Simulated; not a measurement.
## Sb_S (−1) in a 54-atom cell of ZnS (F-43m)

Wanted: the geometry of Sb_S at charge −1 in ZnS (F-43m), and the states that it brings. We take a cell of 54 host atoms with 1 S taken out and 1 Sb put in.

Method: plane-wave PAW DFT, r2SCAN; relaxation and single points of a defect supercell at fixed charge in a uniform background.

## 1. Set-up

The cell holds 54 atoms: 27 Zn, 26 S and 1 Sb. Cell: a = 11.435 Å, b = 11.435 Å, c = 11.435 Å, α = 60.0°, β = 60.0°, γ = 60.0°. It derives from ZnS (space group F-43m). Nearest the centre at fractional (0.250, 0.583, 0.583): Sb10 at 0.00 Å, Zn35 at 2.33 Å, Zn17 at 2.33 Å, Zn29 at 2.33 Å, Zn33 at 2.33 Å, S16 at 3.81 Å, S12 at 3.81 Å, S52 at 3.81 Å. The cell carries charge −1.

Structure file:

```xyz
54
Lattice="0.0000 8.0855 8.0855 8.0855 0.0000 8.0855 8.0855 8.0855 0.0000" Properties=species:S:1:pos:R:3 pbc="T T T"
Zn    0.0000    0.0000    0.0000
S     4.0427    4.0427    4.0427
Zn    2.6952    2.6952    0.0000
S     6.7379    6.7379    4.0427
Zn    5.3903    5.3903    0.0000
S     9.4331    9.4331    4.0427
Zn    2.6952    0.0000    2.6952
S     6.7379    4.0427    6.7379
Zn    5.3903    2.6952    2.6952
Sb    9.4331    6.7379    6.7379
Zn    8.0855    5.3903    2.6952
S    12.1282    9.4331    6.7379
Zn    5.3903    0.0000    5.3903
S     9.4331    4.0427    9.4331
Zn    8.0855    2.6952    5.3903
S    12.1282    6.7379    9.4331
Zn   10.7806    5.3903    5.3903
S    14.8234    9.4331    9.4331
Zn    0.0000    2.6952    2.6952
S     4.0427    6.7379    6.7379
Zn    2.6952    5.3903    2.6952
S     6.7379    9.4331    6.7379
Zn    5.3903    8.0855    2.6952
S     9.4331   12.1282    6.7379
Zn    2.6952    2.6952    5.3903
S     6.7379    6.7379    9.4331
Zn    5.3903    5.3903    5.3903
S     9.4331    9.4331    9.4331
Zn    8.0855    8.0855    5.3903
S    12.1282   12.1282    9.4331
Zn    5.3903    2.6952    8.0855
S     9.4331    6.7379   12.1282
Zn    8.0855    5.3903    8.0855
S    12.1282    9.4331   12.1282
Zn   10.7806    8.0855    8.0855
S    14.8234   12.1282   12.1282
Zn    0.0000    5.3903    5.3903
S     4.0427    9.4331    9.4331
Zn    2.6952    8.0855    5.3903
S     6.7379   12.1282    9.4331
Zn    5.3903   10.7806    5.3903
S     9.4331   14.8234    9.4331
Zn    2.6952    5.3903    8.0855
S     6.7379    9.4331   12.1282
Zn    5.3903    8.0855    8.0855
S     9.4331   12.1282   12.1282
Zn    8.0855   10.7806    8.0855
S    12.1282   14.8234   12.1282
Zn    5.3903    5.3903   10.7806
S     9.4331    9.4331   14.8234
Zn    8.0855    8.0855   10.7806
S    12.1282   12.1282   14.8234
Zn   10.7806   10.7806   10.7806
S    14.8234   14.8234   14.8234
```

Screening for the image-charge correction: ε∞ = 6.09, ε0 = 9.21, computed on the host (DFPT, PBEsol, on the r2SCAN cell), and a cell off the functional's own equilibrium shifts the ionic part.

The cell's shortest repeat is 11.4 Å.

## 2. Geometry, r2SCAN

Random displacements of about 0.05 Å break the site symmetry at the start, so that the relaxation can reach a distorted minimum if there is one. Forces are taken at one point at (¼, ¼, ¼). The cell holds 1 electron more than the neutral one, with a uniform background that keeps it neutral on the whole.

Input file qm1.relax/input.yaml:

```yaml
crystal:
  lattice:
    - [0.0, 2.69516123, 2.69516123]
    - [2.69516123, 0.0, 2.69516123]
    - [2.69516123, 2.69516123, 0.0]
  atoms:
    - { symbol: Zn, position: [0.0, 0.0, 0.0] }
    - { symbol: S, position: [0.75, 0.75, 0.75] }
  supercell: [3, 3, 3]
  defects: [{ substitution: { at: 9, symbol: Sb } }]
total_charge: -1
basis:
  ecutwfc: 500
  xc_grid: 2
hamiltonian:
  xc: r2scan
  pseudopotentials: { kind: paw, paw: { folder: soft_1 } }
kpoints:
  mp_grid: { grid: [1, 1, 1], shift: [0.25, 0.25, 0.25] }
scf:
  occupations: { method: fixed }
  max_iter: 60
output:
  forces: true
  charged_corrections: { epsilon: 6.09, static_epsilon: 9.21 }
relax:
  f_tol: 0.02
  max_steps: 80
  random_displacement: { amplitude: 0.05, seed: 7907 }
checkpoint:
  write: "../qm1.relax.run"
  compress: false
  write_wavefunctions: true
  write_every: 100000
```

Command:

```sh
dft run input.yaml --threads 4 --pin off --max-ram 15073MiB --backend cpu --events-out ev --progress --plain --runs-dir out
```

Numbers of over 12 decimals in the logs are rounded to 6 here.

Output:

```text
[... repeated set-up lines and file paths are left out, and long positions are rounded to six places ...]
Engine: dft, aarch64-unknown-linux-gnu
Pseudopotentials: kind: paw
Pseudopotential: Zn, paw, valence charge 12, recommended cutoff 500 eV (meta_gga), soft_1/Zn.paw
Pseudopotential: S, paw, valence charge 6, recommended cutoff 500 eV (meta_gga), soft_1/S.paw
Pseudopotential: Sb, paw, valence charge 15, recommended cutoff 500 eV (meta_gga), soft_1/Sb.paw
Functional definition: r2SCAN
  parameter k0 = 0.174
  parameter k1 = 0.065
  parameter a1 = 4.9479
  exchange = r2scan_x(k0 = k0, k1 = k1, a1 = a1)
  correlation = r2scan_c
Crystal: 54 atoms, lattice volume = 1057.178 Å³
Basis set: ecut = 500 eV, 26813 PW (Γ), exchange–correlation on 180×180×180 points (8 copies of the dense FFT grid, shifted against one another)
Bands: 302, of which v1, the nominal top of the filled ones, is band 248 counted from 1 (247 counted from 0)
Symmetry: 1 space group operations
k-points: 1
Non-local potential: Zn, projectors of the file, l = 0: 2, l = 1: 2, l = 2: 3, l = 3: 1
Non-local potential: S, projectors of the file, l = 0: 2, l = 1: 2, l = 2: 1
Non-local potential: Sb, projectors of the file, l = 0: 2, l = 1: 2, l = 2: 2, l = 3: 1
PAW form: soft (Blöchl's): semilocal exchange-correlation on the pseudo side does not see the compensation charge
PAW frozen core: Zn, regenerated for the run's functional (the file was generated under x = pbe(κ = 0.804, μ = 0.219515), c = pbe(β = 0.066725))
PAW frozen core: S, regenerated for the run's functional (the file was generated under x = pbe(κ = 0.804, μ = 0.219515), c = pbe(β = 0.066725))
PAW frozen core: Sb, regenerated for the run's functional (the file was generated under x = pbe(κ = 0.804, μ = 0.219515), c = pbe(β = 0.066725))
PAW one-centre angular grid: Zn, 590 points (default); XC on 160 Gauss nodes
PAW one-centre angular grid: S, 302 points (default); XC on 160 Gauss nodes
PAW one-centre angular grid: Sb, 590 points (default); XC on 160 Gauss nodes
Initial density: superposition of atomic densities (chi_scale 0.1, normalization cell, long waves kept (reshape's long-wave potential 0.14 eV rms))
Initial wavefunctions: pseudopotential atomic-orbital guess
Functional: x = r2scan, c = r2scan; τ floored in thin density (d = 2e-4 eV/Å³)
SCF iter   1: F=—  HF=-119883.509625 eV  |F-HF|=—  |Δ(HF+E_count)|=         —  Δρ=4.57e-2  dr2=1.69e1  dr2_τ=4.73e-1  ethr=3.10e-3  ⟨swp⟩=5.0  Hψ=1344  notcnv=0  defer=51
preconditioner: auto → Resta (q_TF=auto, 2.405 Å⁻¹)  ε∞=5.6  [insulator: Δε(μ)=3.191 eV  Ē_g=11.788 eV  n_scr=258 (ndim 8)  ℏωp=25.2 eV  f_vac=0.000  ε∞_Penn≈5.6]
SCF iter   2: F=—  HF=-119882.474605 eV  |F-HF|=—  |Δ(HF+E_count)|=    1.04e0  Δρ=1.93e-2  dr2=4.77e0  dr2_τ=3.43e-2  ethr=3.10e-3  ⟨swp⟩=2.0  Hψ=483  notcnv=0  defer=51
SCF iter   3: F=—  HF=-119882.535065 eV  |F-HF|=—  |Δ(HF+E_count)|=   6.05e-2  Δρ=1.37e-2  dr2=1.38e0  dr2_τ=1.57e-2  ethr=9.61e-4  ⟨swp⟩=3.0  Hψ=553  notcnv=0  defer=52
SCF iter   4: F=—  HF=-119882.166847 eV  |F-HF|=—  |Δ(HF+E_count)|=   3.68e-1  Δρ=3.21e-3  dr2=8.89e-2  dr2_τ=1.13e-3  ethr=2.78e-4  ⟨swp⟩=2.0  Hψ=556  notcnv=0  defer=52
SCF iter   5: F=—  HF=-119882.184004 eV  |F-HF|=—  |Δ(HF+E_count)|=   1.72e-2  Δρ=7.84e-4  dr2=5.94e-3  dr2_τ=4.15e-4  ethr=1.79e-5  ⟨swp⟩=3.0  Hψ=480  notcnv=0  defer=52
SCF iter   6: F=—  HF=-119882.185364 eV  |F-HF|=—  |Δ(HF+E_count)|=   1.36e-3  Δρ=5.94e-4  dr2=2.40e-3  dr2_τ=3.36e-5  ethr=1.20e-6  ⟨swp⟩=2.0  Hψ=552  notcnv=0  defer=52
SCF iter   7: F=—  HF=-119882.184661 eV  |F-HF|=—  |Δ(HF+E_count)|=   7.03e-4  Δρ=1.94e-4  dr2=3.75e-4  dr2_τ=4.46e-6  ethr=4.84e-7  ⟨swp⟩=2.0  Hψ=473  notcnv=0  defer=52
SCF iter   8: F=—  HF=-119882.184782 eV  |F-HF|=—  |Δ(HF+E_count)|=   1.21e-4  Δρ=4.48e-5  dr2=3.13e-5  dr2_τ=4.84e-7  ethr=7.56e-8  ⟨swp⟩=2.0  Hψ=504  notcnv=0  defer=52
SCF iter   9: F=-119882.184786 eV  HF=-119882.184787 eV  |F-HF|=6.15e-7  |Δ(HF+E_count)|=   5.36e-6  Δρ=2.29e-5  dr2=4.19e-6  dr2_τ=4.81e-8  ethr=2.02e-9  ⟨swp⟩=5.0  Hψ=1267  notcnv=0
SCF 1 converged in 9 iterations: F = -119882.184786 eV  dr2 = 4.19e-6
  greatest PAW one-centre occupation: 0.994 electrons in one spin orbital (limit 2), on the Sb atom at site 9 (counted from 0), in its partial waves of l = 2
relax step   1: F+E_penalty+E_count = -119882.18478650 eV  Δ(F+E_penalty+E_count) = +0.000e0 eV  max|allowed force component| = 1.545e0 eV/Å  Δτ_max = 0.0000 Å  (9 SCF iters, dr2 threshold 1.00e-5 eV, accepted)
[... the SCF cycles and remarks between the steps are left out from here to the last step ...]
relax step   2: F+E_penalty+E_count = -119883.17167324 eV  Δ(F+E_penalty+E_count) = -9.869e-1 eV  max|allowed force component| = 3.627e-1 eV/Å  Δτ_max = 0.1501 Å  (6 SCF iters, dr2 threshold 1.00e-4 eV, accepted)
relax step   3: F+E_penalty+E_count = -119883.33744501 eV  Δ(F+E_penalty+E_count) = -1.658e-1 eV  max|allowed force component| = 5.943e-2 eV/Å  Δτ_max = 0.0506 Å  (6 SCF iters, dr2 threshold 8.22e-6 eV, accepted)
SCF iter   1: F=—  HF=-119883.330128 eV  |F-HF|=—  |Δ(HF+E_count)|=         —  Δρ=5.23e-4  dr2=1.83e-3  dr2_τ=9.12e-3  ethr=6.18e-6  ⟨swp⟩=6.0  Hψ=819  notcnv=0  defer=52
SCF iter   2: F=—  HF=-119883.338607 eV  |F-HF|=—  |Δ(HF+E_count)|=   8.48e-3  Δρ=2.98e-4  dr2=4.23e-4  dr2_τ=1.24e-5  ethr=3.69e-7  ⟨swp⟩=3.0  Hψ=796  notcnv=0  defer=52
SCF iter   3: F=—  HF=-119883.338766 eV  |F-HF|=—  |Δ(HF+E_count)|=   1.58e-4  Δρ=1.12e-4  dr2=7.82e-5  dr2_τ=1.83e-6  ethr=8.53e-8  ⟨swp⟩=2.0  Hψ=474  notcnv=0  defer=52
SCF iter   4: F=—  HF=-119883.339447 eV  |F-HF|=—  |Δ(HF+E_count)|=   6.82e-4  Δρ=5.15e-5  dr2=1.58e-5  dr2_τ=1.55e-7  ethr=1.58e-8  ⟨swp⟩=2.0  Hψ=491  notcnv=0  defer=48
SCF iter   5: F=—  HF=-119883.339441 eV  |F-HF|=—  |Δ(HF+E_count)|=   6.44e-6  Δρ=1.22e-5  dr2=2.09e-6  dr2_τ=3.23e-8  ethr=3.18e-9  ⟨swp⟩=2.0  Hψ=474  notcnv=0  defer=48
SCF iter   6: F=-119883.339441 eV  HF=-119883.339441 eV  |F-HF|=1.43e-8  |Δ(HF+E_count)|=   4.75e-7  Δρ=2.43e-6  dr2=8.05e-8  dr2_τ=2.17e-9  ethr=2.02e-11  ⟨swp⟩=4.0  Hψ=1519  notcnv=0
SCF 4 converged in 6 iterations: F = -119883.339441 eV  dr2 = 8.05e-8
relax step   4: F+E_penalty+E_count = -119883.33944134 eV  Δ(F+E_penalty+E_count) = -1.996e-3 eV  max|allowed force component| = 1.452e-2 eV/Å  Δτ_max = 0.0118 Å  (6 SCF iters, accepted)
NSCF: frozen V_eff on 1 k-points
the band table was solved once a step of the walk had ended and its energy, with any forces and stress, was formed, with the checks that follow a solve (1314 applications of the Hamiltonian). They found nothing against the state; [...]
iter 1 solved again at ethr=1.63e-11 eV; its pass at ethr=3.10e-3 eV (dr2=8.07e-8 eV) is discarded
SCF iter   1: F=—  HF=-119883.339441 eV  |F-HF|=—  |Δ(HF+E_count)|=         —  Δρ=2.43e-6  dr2=8.05e-8  dr2_τ=2.17e-9  ethr=1.63e-11  ⟨swp⟩=1.0  Hψ=841  notcnv=0
SCF iter   2: F=-119883.339441 eV  HF=-119883.339441 eV  |F-HF|=8.25e-9  |Δ(HF+E_count)|=   1.90e-8  Δρ=1.65e-6  dr2=4.00e-8  dr2_τ=3.32e-10  ethr=1.62e-11  ⟨swp⟩=4.0  Hψ=1017  notcnv=0
SCF 5 converged in 2 iterations: F = -119883.339441 eV  dr2 = 4.00e-8
NSCF: frozen V_eff on 1 k-points
the band table was solved once a step of the walk had ended and its energy, with any forces and stress, was formed, with the checks that follow a solve (927 applications of the Hamiltonian). They found nothing against the state; [...]
SCF converged after 2 iterations
Free energy (F): -119883.339441 eV
Harris-Foulkes:  -119883.339441 eV  (|F-HF|=8.25e-9)
Internal energy: -119883.339441 eV  (E = F + TS)
E sigma→0 (E₀):  -119883.339441 eV
Fermi energy:    6.832187 eV
--- Per-component energies (eV) ---
  E_band       = -144.740288
  E_kinetic    = 6894.878505
  E_local      = -62874.257659  (includes V_loc(G=0)·N_el)
  E_nonlocal   = 23602.130747
  E_hartree    = 24145.501866
  E_xc         = -4178.854977
  E_vxc        = -3820.961354  (∫ρ·V_xc dr)
  E_paw        = -72356.844145  (= ΣΔE_a)
  E_vpaw       = -12424.047513  (= ΣTr[D̂ρ^β])
  E_aug_tail   = 0.001917  (compensation charges beyond the density's cutoff)
  E_vtau       = 186.509255  (kinetic-family band-sum trace: ∫τ·v_τ [+ j·A + Jᵃ·Aᵃ] dr)
  E_ewald      = -35108.617161
  E_core_change = -7.278533  (= ΣΔE_core)
  E_smearing   = -0.000000  (= −TS)
  E_closure    = -0.000000  (closes the sum)
  E_deformation_potential = -12.125474  (in the stress; not in F)
  Σ components = -119883.339441   (vs F -119883.339441, Δ=0.00e0)
--- Forces (eV/Å), atoms counted from 1 ---
  atom   1  Zn    -0.00334454     0.00107241    -0.00189001
  atom   2  S      0.00309560    -0.00050229     0.00410353
  [... 7 atoms left out ...]
  atom  10  Sb     0.00564602    -0.01223372     0.01011973
  [... 1 atom left out ...]
  atom  12  S      0.00329034     0.00454192     0.00438252
  [... 3 atoms left out ...]
  atom  16  S     -0.00594755    -0.00147954    -0.00471516
  atom  17  Zn    -0.01163925    -0.00986347     0.00377753
  [... 10 atoms left out ...]
  atom  28  S      0.00185417    -0.00267613    -0.00513302
  atom  29  Zn    -0.00454593    -0.00194232    -0.01036455
  [... 3 atoms left out ...]
  atom  33  Zn     0.00490700    -0.00530428    -0.01410922
  [... 1 atom left out ...]
  atom  35  Zn    -0.00531746    -0.00501776    -0.00002743
  [... 12 atoms left out ...]
  atom  48  S      0.01234195     0.00517088    -0.01024160
  [... 3 atoms left out ...]
  atom  52  S     -0.00930686     0.00913545     0.00832093
  [... 2 atoms left out ...]
  max |Σ_I F_I| component: 1.44e-3 eV/Å
--- Charged-cell corrections in eV (Makov–Payne, q = -1.000 e, ε = 9.210) ---
  F (periodic)     = -119883.339441  (uncorrected; the corrections below are reported, never added to it)
  E_corr1          = +0.221642  (monopole, q²α_M/2εL)
  F Makov-Payne    = -119883.117799  (F + E_corr1; no measured alignment; for a localised charge, not one spread in a band: unchecked)
  no potential alignment in this run, which stands beside a crystal: run the host's input off dft write-host-input, and read the two finished runs by dft place-levels (neither reads a slab, a wire or a sheet, whose cell leaves a vacuum)
--- Band table (eV) ---
  k-point 0: bands = ["-20.6547", "-20.6382", "-20.6377", "-20.5993", [... 294 left out ...] "12.9716", "13.0549", "13.0558", "13.1155"]
--- Relaxed structure (4 steps of the walk, 4 accepted, 0 SCFs on fresh bases) ---
  F+E_penalty+E_count = -119883.33944134 eV   max|allowed force component| = 1.452e-2 eV/Å
  atoms:
    - { symbol: Zn, position: [0.000296, 0.000168, -0.000693] }
    - { symbol: S, position: [0.250493, 0.251039, 0.249999] }
    [... 7 atoms left out ...]
    - { symbol: Sb, position: [0.249558, 0.583336, 0.582477] }
    [... 1 atom left out ...]
    - { symbol: S, position: [0.249620, 0.583743, 0.920973] }
    [... 3 atoms left out ...]
    - { symbol: S, position: [0.249832, 0.922022, 0.582789] }
    - { symbol: Zn, position: [-0.013470, 0.671842, 0.671178] }
    [... 10 atoms left out ...]
    - { symbol: S, position: [0.587924, 0.583808, 0.582807] }
    - { symbol: Zn, position: [0.338222, 0.320447, 0.670707] }
    [... 3 atoms left out ...]
    - { symbol: Zn, position: [0.338247, 0.671901, 0.319413] }
    [... 1 atom left out ...]
    - { symbol: Zn, position: [0.336955, 0.671115, 0.670141] }
    [... 12 atoms left out ...]
    - { symbol: S, position: [0.911961, 0.583607, 0.922078] }
    [... 3 atoms left out ...]
    - { symbol: S, position: [0.911889, 0.923072, 0.582830] }
    [... 2 atoms left out ...]
```

Elapsed: 2 min, on 4 threads of Arm Neoverse V2, shared host; peak memory 2.9 GiB; 7.7 min of CPU time.

Relaxation path:

```csv
step,energy less that of the first step (eV),largest force component (eV/Å)
1,0.0000,1.5446
2,-0.9869,0.3627
3,-1.1527,0.0594
4,-1.1547,0.0145
```

The atoms that moved most (Å, from the sites as typed, ahead of the random displacement, the mean shift of all atoms taken out):

```csv
atom,dx,dy,dz,length
Zn33,-0.072,-0.070,0.077,0.127
Zn17,0.077,-0.070,-0.072,0.126
Zn29,-0.073,0.075,-0.069,0.126
Zn35,0.062,0.060,0.061,0.106
S14,0.007,-0.041,0.045,0.062
S22,-0.042,0.044,0.010,0.062
S52,0.046,-0.040,0.008,0.062
S26,-0.040,0.008,0.045,0.061
```

The largest force component ends at 0.0145 eV/Å, within the tolerance of 0.02 eV/Å. The energy fell by 1.15 eV, counted from the randomly displaced start.

Neighbours of Sb10 at the end:

| atom | distance (Å) |
| --- | --- |
| Zn35 | 2.454 |
| Zn29 | 2.454 |
| Zn17 | 2.456 |
| Zn33 | 2.456 |
| S8 | 3.848 |
| S46 | 3.850 |
| S4 | 3.850 |
| S6 | 3.870 |
| S22 | 3.872 |
| S26 | 3.872 |
| S48 | 3.872 |
| S14 | 3.873 |
| S52 | 3.873 |
| S12 | 3.873 |
| S28 | 3.874 |
| S16 | 3.876 |

(Continued in part 2 of 2.)

[Logs are printed without paths, hosts, clocks, repeated set-up lines and the standing remarks that a program may print on its own settings, such as how far it seeks lower states.]

[Hosts, paths, dates, database ids (printed as entryN), source tags and the programs' standing remarks are cut or masked in the printed files.]

[A defect's name tells the site on which it was built; relaxed atoms can leave that site.]

[For some hosts the program warned that the k-mesh of the response run may be too coarse for force constants and the static dielectric constant; such warnings are not shown here.]
